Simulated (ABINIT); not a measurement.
# Si: heat capacity C_V against temperature, fitted and tested on a withheld row

The database entry behind the starting cell differs from later determinations by our own check (about 0.1 % short), so it need not match the best structure at ambient conditions.

System: Si, 2 Si in the cell, space group Fd-3m. Cell as run: a = 3.814, b = 3.814, c = 3.814 Å, angles 60.0, 60.0, 60.0°, 2 atoms. From the study “Si (Fd-3m): zero-point renormalisation of the gap”.

Method: DFT LDA, scalar-relativistic, plane waves, PseudoDojo norm-conserving pseudopotentials (ABINIT 10.8.3). Settings shared by all rows: cutoff 12 Ha, 12×12×12 k-mesh, nonlocal form spherical harmonics, fixed occupations, 4×4×4 q-mesh, DOS mesh 14×14×14. Electron-phonon coupling alone, on the mass shell and without the expansion of the lattice, changes the 0.452 eV Kohn-Sham gap of Si (Fd-3m) by -54 meV at 0 K and by -92 meV at 300 K, in the last sum; the other sums gave -57, -53 and -53 meV at 0 K. These are harmonic frequencies at zero temperature: anharmonic shifts and linewidths and thermal expansion are left out.

Harmonic thermodynamic functions per atom, summed over the density of states scaled to three modes an atom; melting is ignored.

Results; the value marked ? is withheld:

```
temperature (K)  heat capacity C_V (J/mol-atom/K)
              0                              0.00
             50                              2.53
            100                              7.65
            200                             15.76
            300                             19.87
            400                             21.84
            500                             22.87
            600                             23.47
            700                             23.84
            800                             24.10
            900                             24.27
           1000                                 ?
```

Q: Choose a law, fit it, and give the withheld heat capacity C_V (temperature = 1000 K).

**Law.** At high temperature the harmonic heat capacity approaches 3R as C_V = 3R (1 − Θ²/20T² + b/T⁴), a parabola in 1/T², with Θ the second-moment Debye temperature. Only rows above 0.85 × 3R are used. In symbols, C_V = c0 + c1 w + c2 w², w = 10⁴/T², with heat capacity C_V in J/mol-atom/K.

**Fit.** Least squares on 6 rows gives c0 = 24.945, c1 = -55.8897 and c2 = 99.4662.

```
temperature (K)         w  computed     fit  computed − fit
            400    0.0625     21.84  21.840           0.000
            500      0.04     22.87  22.869           0.001
            600  0.027778     23.47  23.469           0.001
            700  0.020408     23.84  23.846          -0.006
            800  0.015625     24.10  24.096           0.004
            900  0.012346     24.27  24.270           0.000
```

The intercept, 24.95, stands against 3R = 24.94 J/(mol K). From the linear term, Θ = √(−20 × 10⁴ c1 / c0) = 669 K.

**Prediction.** At temperature = 1000 K, w = 0.01, so the law predicts 24.396 J/mol-atom/K. The computed value is 24.39 J/mol-atom/K, within one unit of its last digit of the prediction. The row lies beyond the fitted rows, so this is an extrapolation. The miss is of the size of the rounding of the printed values.

Measured cost of this study's runs, whether or not they are used above (ABINIT, LDA, Si, 2 atoms, k-mesh 12×12×12, cutoff 12 Ha), on shared hosts:

| run | q-mesh | hardware | wall time |
| --- | --- | --- | --- |
| single point | – | 8 MPI ranks of Arm Neoverse N1 | 2.8 s |
| phonons by linear response | 4×4×4 | 8 MPI ranks of Arm Neoverse N1 | 6.2 min |
| phonon density of states | 4×4×4 | 1 thread of Arm Neoverse N1 | 0.97 s |

Each time is that of one step. Some steps read the files of earlier runs, which need not all be listed here.

[Host names and launcher messages were left out of these logs when they were recorded.]

[Logs are printed without paths, hosts, clocks, repeated set-up lines and the standing remarks that a program may print on its own settings, such as how far it seeks lower states.]

[Hosts, paths, dates, database ids (printed as entryN), source tags and the programs' standing remarks are cut or masked in the printed files.]
